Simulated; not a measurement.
# Hf (P6_3/mmc, 2 atoms in the cell): cost and accuracy of phonon frequencies, part 3 of 3

Wanted: the same phonon run on Hf (P6_3/mmc, 2 atoms in the cell) at several levels of theory.

DFT PBEsol, scalar-relativistic, plane waves, PAW; PAW set soft_1 (the session's first sound run).

So far, highest optical mode at the zone centre (no LO-TO term) (cm⁻¹): step 4 (phonons at this level, cutoff 420 eV, spin none, PBEsol, PAW; PAW set soft_1) 106; step 6 (LDA, PAW; PAW set soft_1, cell volume -3.6 %) 113; step 8 (PBE, PAW; PAW set soft_1, cell volume +4.3 %) 97.1; step 10 (PBE+D3(BJ), PAW; PAW set soft_1, cell volume +1.1 %) 109.

## Step 12: Phonons at this level, cutoff 500 eV, spin none

Level of this step: DFT r2SCAN, scalar-relativistic, plane waves, PAW; PAW set soft_1.

Phonons at this level's own cell.

input.yaml reads:

```yaml
crystal:
  lattice:
    - [3.1979127396, 0.0, 0.0]
    - [-1.5989563698, 2.7694736715, 0.0]
    - [0.0, 0.0, 5.0459415655]
  atoms:
    - { symbol: Hf, position: [0.3333333333, 0.6666666667, 0.25] }
    - { symbol: Hf, position: [0.6666666667, 0.3333333333, 0.75] }
kpoints:
  mp_grid: { grid: [15, 15, 8] }
hamiltonian:
  xc: r2scan
  pseudopotentials: { kind: paw, paw: { folder: soft_1 } }
scf:
  occupations: { method: methfessel_paxton, width: 0.2 }
output:
  eigenvalues: true
phonons:
  method: dfpt
```

Started as:

```console
> dft run input.yaml --threads 8 --pin off --max-ram 16384MiB --backend cpu --events-out ev --progress --plain --runs-dir out
```

Numbers of over 12 decimals in the logs are rounded to 6 here.

Output:

```text
[...]
Crystal: 2 atoms, lattice volume = 44.690 Å³
Basis set: ecut = 500 eV, 1117 PW (Γ), exchange–correlation on 120×120×200 points (125 copies of the dense FFT grid, shifted against one another)
Bands: 32, of which v1, the nominal top of the filled ones, is band 26 counted from 1 (25 counted from 0)
Symmetry: 24 space group operations
k-points: 488 of 1800 (irreducible under 2 space group operations, time reversal used)
[...]
k-point 2: bands = [... 22 lower, 10.9426, 13.8604, 18.0842, 19.2187, 19.2187, 19.2351, 19.8790, 19.8790, ... 2 higher]
  k-point 487: bands = [... 22 lower, 14.3980, 16.0139, 16.3994, 16.8227, 18.5605, 19.0992, 19.4962, 22.2917, ... 2 higher]
[...]
ASR residual: 5.056e-5 → 0.000e0 eV/Å²; symmetrization residual: 9.192e-9 eV/Å²
  ASR residual per site (eV/Å²): 5.06e-5 5.06e-5
  Γ frequencies (cm⁻¹): 0.00 0.00 0.00 86.98 86.98 94.39
[...]
[key lines of the parts left out:]
SCF converged after 12 iterations
Free energy (F): -31467.583254 eV
Fermi energy:    18.133757 eV
```

Elapsed: 93 s, on 8 threads of Arm Neoverse V2, shared host; peak memory 2.8 GiB; 12 min of CPU time.

The highest optical mode at the zone centre (no LO-TO term) is 94.4 cm⁻¹, -11.6 cm⁻¹ against the base run, at a volume +3.4 % from the base. Acoustic zeros apart, the lowest mode solved is real, 87.0 cm⁻¹.

## Step 13: Relaxation at the next level, cutoff 420 eV, spin spin-orbit

PBE is the common GGA; it tends to give cells a little large. Spin-orbit coupling is switched on, since it can soften modes where heavy elements set the states near the gap or the Fermi level. The cell is relaxed at this level first, starting from the base cell; the level goes from PBEsol, PAW; PAW set soft_1 to PBE+SOC, PAW; PAW set soft_1. More than one thing changes, so a shift can't be laid on one alone.

This step: DFT PBE, spin-orbit coupling, plane waves, PAW; PAW set soft_1.

input.yaml reads:

```yaml
crystal:
  lattice:
    - [3.1604220838, 0.0, 0.0]
    - [-1.5802110419, 2.7370058113, 0.0]
    - [0.0, 0.0, 4.9953798896]
  atoms:
    - { symbol: Hf, position: [0.3333333333, 0.6666666667, 0.25] }
    - { symbol: Hf, position: [0.6666666667, 0.3333333333, 0.75] }
kpoints:
  mp_grid: { grid: [15, 15, 8] }
hamiltonian:
  xc: pbe
  pseudopotentials: { kind: paw_fr, paw: { folder: soft_1 } }
scf:
  occupations: { method: methfessel_paxton, width: 0.2 }
output:
  forces: true
  stress: true
  eigenvalues: true
magnetization:
  noncollinear: true
  spin_orbit: true
relax:
  adjacent_minimum: "off"
  f_tol: 0.001
  max_steps: 60
  cell: { stress_tol: 0.01 }
```

Output:

```text
[...]
non-collinear run that drives no moment, with spin-orbit: no starting moment large enough to seed its density (crystal.atoms[].spin), no starting occupations that ask for one, no magnetisation constraint and no magnetic field, so the semilocal B_xc is pinned to zero
Crystal: 2 atoms, lattice volume = 43.211 Å³
[...]
--- Relaxed structure (6 steps of the walk, 5 accepted, 2 SCFs on fresh bases) ---
[...]
cell:  # Å, volume = 44.9455 Å³
    - [3.201398, 0, 0]
    - [-1.600699, 2.772492, 0]
    - [0, 0, 5.063800]
  atoms:
    - { symbol: Hf, position: [0.333333, 0.666667, 0.25] }
    - { symbol: Hf, position: [0.666667, 0.333333, 0.750000] }
[key lines of the parts left out:]
SCF converged after 6 iterations
Magnetization: |M| = 0.0000 μB,  M = (+0.0000, +0.0000, +0.0000) μB
Free energy (F): -31481.709733 eV
Fermi energy:    18.052531 eV
P = ⅓ Tr σ = 0.0005 GPa (0.005 kbar)
```

Run time: 72 s. Hardware: 8 threads; peak memory 1.1 GiB.

The volume is 22.47 Å³/atom, +4.0 % against the base level.

## Step 14: Phonons at this level, cutoff 420 eV, spin spin-orbit

Phonons at this level's own cell.

input.yaml, the sections that differ from step 13:

```yaml
crystal:
  lattice:
    - [3.2013984291, 0.0, 0.0]
    - [-1.6006992146, 2.7724923672, 0.0]
    - [0.0, 0.0, 5.0638001278]
  atoms:
    - { symbol: Hf, position: [0.3333333333, 0.6666666667, 0.25] }
    - { symbol: Hf, position: [0.6666666667, 0.3333333333, 0.75] }
output:
  eigenvalues: true
phonons:
  method: dfpt
# kpoints, hamiltonian, scf, magnetization: as in step 13
# relax: removed
```

Output:

```text
[...]
Crystal: 2 atoms, lattice volume = 44.946 Å³
Basis set: ecut = 420 eV, 881 PW (Γ), exchange–correlation on 48×48×72 points (8 copies of the dense FFT grid, shifted against one another)
Bands: 64, of which v1, the nominal top of the filled ones, is band 52 counted from 1 (51 counted from 0)
Symmetry: 24 space group operations + 24 with time reversal
[...]
k-point 2: bands = [... 48 lower, 18.0883, 18.0883, 18.8821, 18.8821, 18.9823, 18.9823, 19.2287, 19.2287, ... 8 higher]
  k-point 319: bands = [... 48 lower, 17.2098, 17.2098, 17.3123, 17.3123, 17.9763, 17.9763, 18.0832, 18.0832, ... 8 higher]
[...]
ASR residual: 3.967e-5 → 0.000e0 eV/Å²; symmetrization residual: 1.284e-9 eV/Å²
  ASR residual per site (eV/Å²): 3.97e-5 3.97e-5
  Γ frequencies (cm⁻¹): 0.00 0.00 0.00 81.94 81.94 98.27
[...]
[key lines of the parts left out:]
SCF converged after 11 iterations
Magnetization: |M| = 0.0000 μB,  M = (+0.0000, +0.0000, +0.0000) μB
Free energy (F): -31481.709733 eV
Fermi energy:    18.052531 eV
```

It took 1.9 min on 8 threads; peak memory 5.2 GiB; 14 min of CPU time.

Patterns of degenerate modes are one choice out of their space. Modes at Γ:

```tsv
mode	frequency (cm⁻¹)	symmetry
1	0.0	acoustic
2	0.0	acoustic
3	0.0	acoustic
4	81.9	E2g
5	81.9	E2g
6	98.3	B1g
```

The highest optical mode at the zone centre (no LO-TO term) is 98.3 cm⁻¹, -7.7 cm⁻¹ against the base run, at a volume +4.0 % from the base. Acoustic zeros apart, the lowest mode solved is real, 81.9 cm⁻¹.

## Step 15: Comparing the runs

Times are for 8 threads of Arm Neoverse V2, shared host. The runs compared:

```tsv
no.	level	highest optical mode at the zone centre (no LO-TO term) (cm⁻¹)	volume per atom (Å³)	lowest optical zone-centre mode (cm⁻¹)	time	memory (GiB)
1	PBEsol, PAW; PAW set soft_1	106.0	21.61	79.25	17 s	1.6
2	LDA, PAW; PAW set soft_1	113.0	20.83	72.94	17 s	1.5
3	PBE, PAW; PAW set soft_1	97.07	22.53	81.58	18 s	1.6
4	PBE+D3(BJ), PAW; PAW set soft_1	109.2	21.84	81.72	17 s	1.6
5	r2SCAN, PAW; PAW set soft_1	94.39	22.34	86.98	93 s	2.8
6	PBE+SOC, PAW; PAW set soft_1	98.27	22.47	81.94	1.9 min	5.2
```

## Step 16: The ladder

All rungs together, with their cost.

Cost is the CPU time of the rung's last relaxation and its phonon run. Ladder, by row:

```tsv
level	volume (Å³/atom)	gap on mesh (eV)	highest optical mode at Γ (cm⁻¹)	lowest solved mode, acoustic zeros apart (cm⁻¹)	highest frequency (cm⁻¹)	zero-point energy (eV/cell)	mean ε∞	core-minutes
PBEsol, PAW; PAW set soft_1	21.61	0	106	79.2	–	–	–	2.5
LDA, PAW; PAW set soft_1	20.83	0	113	72.9	–	–	–	2.8
PBE, PAW; PAW set soft_1	22.53	0	97.1	81.6	–	–	–	3
PBE+D3(BJ), PAW; PAW set soft_1	21.84	0	109.2	81.7	–	–	–	2.7
r2SCAN, PAW; PAW set soft_1	22.34	0	94.4	87	–	–	–	13.6
PBE+SOC, PAW; PAW set soft_1	22.47	0	98.3	81.9	–	–	–	23.5
```

## Step 17: Summary of results

```yaml
highest_optical_mode_at_the_zone_centre_no_lo_to_term_pbesol_paw_paw_set_soft_1: 106 cm⁻¹
highest_optical_mode_at_the_zone_centre_no_lo_to_term_lda_paw_paw_set_soft_1: 113 cm⁻¹
highest_optical_mode_at_the_zone_centre_no_lo_to_term_pbe_paw_paw_set_soft_1: 97.1 cm⁻¹
highest_optical_mode_at_the_zone_centre_no_lo_to_term_pbe_d3_bj_paw_paw_set_soft_1: 109 cm⁻¹
highest_optical_mode_at_the_zone_centre_no_lo_to_term_r2scan_paw_paw_set_soft_1: 94.4 cm⁻¹
highest_optical_mode_at_the_zone_centre_no_lo_to_term_pbe_soc_paw_paw_set_soft_1: 98.3 cm⁻¹
```

**Reading.** By the CPU time of the phonon run, the cheapest rung within 2 % of the dearest one (PBE+SOC, PAW; PAW set soft_1, 98 cm⁻¹) in this frequency is PBE, PAW; PAW set soft_1 (97 cm⁻¹). Cost alone does not say which rung is right; that takes a measurement or a higher method. Across the rungs the highest optical mode at the zone centre (no LO-TO term) spans 94 cm⁻¹ (r2SCAN, PAW; PAW set soft_1) to 113 cm⁻¹ (LDA, PAW; PAW set soft_1), a spread of 17.6 % of the base value, while the cell spans 20.83 (LDA, PAW; PAW set soft_1) to 22.53 Å³/atom (PBE, PAW; PAW set soft_1). The phonon runs cost from 1.9 min (LDA, PAW; PAW set soft_1) to 14 min (PBE+SOC, PAW; PAW set soft_1) of CPU time. The lowest optical mode at Γ spans 73 cm⁻¹ (LDA, PAW; PAW set soft_1) to 87 cm⁻¹ (r2SCAN, PAW; PAW set soft_1). With no gap, or one that is small against the smearing, the frequencies hang on the k mesh and the smearing, most of all near Kohn anomalies. The PAW files were made for PBE and serve the other functionals too. In the phonons the program treats the change of the C6 weights of the dispersion term with coordination only in part. These are harmonic frequencies at zero temperature: anharmonic shifts, linewidths and thermal expansion are left out.

[Logs are printed without paths, hosts, clocks, repeated set-up lines and the standing remarks that a program may print on its own settings, such as how far it seeks lower states.]

[Hosts, paths, dates, database ids (printed as entryN), source tags and the programs' standing remarks are cut or masked in the printed files.]
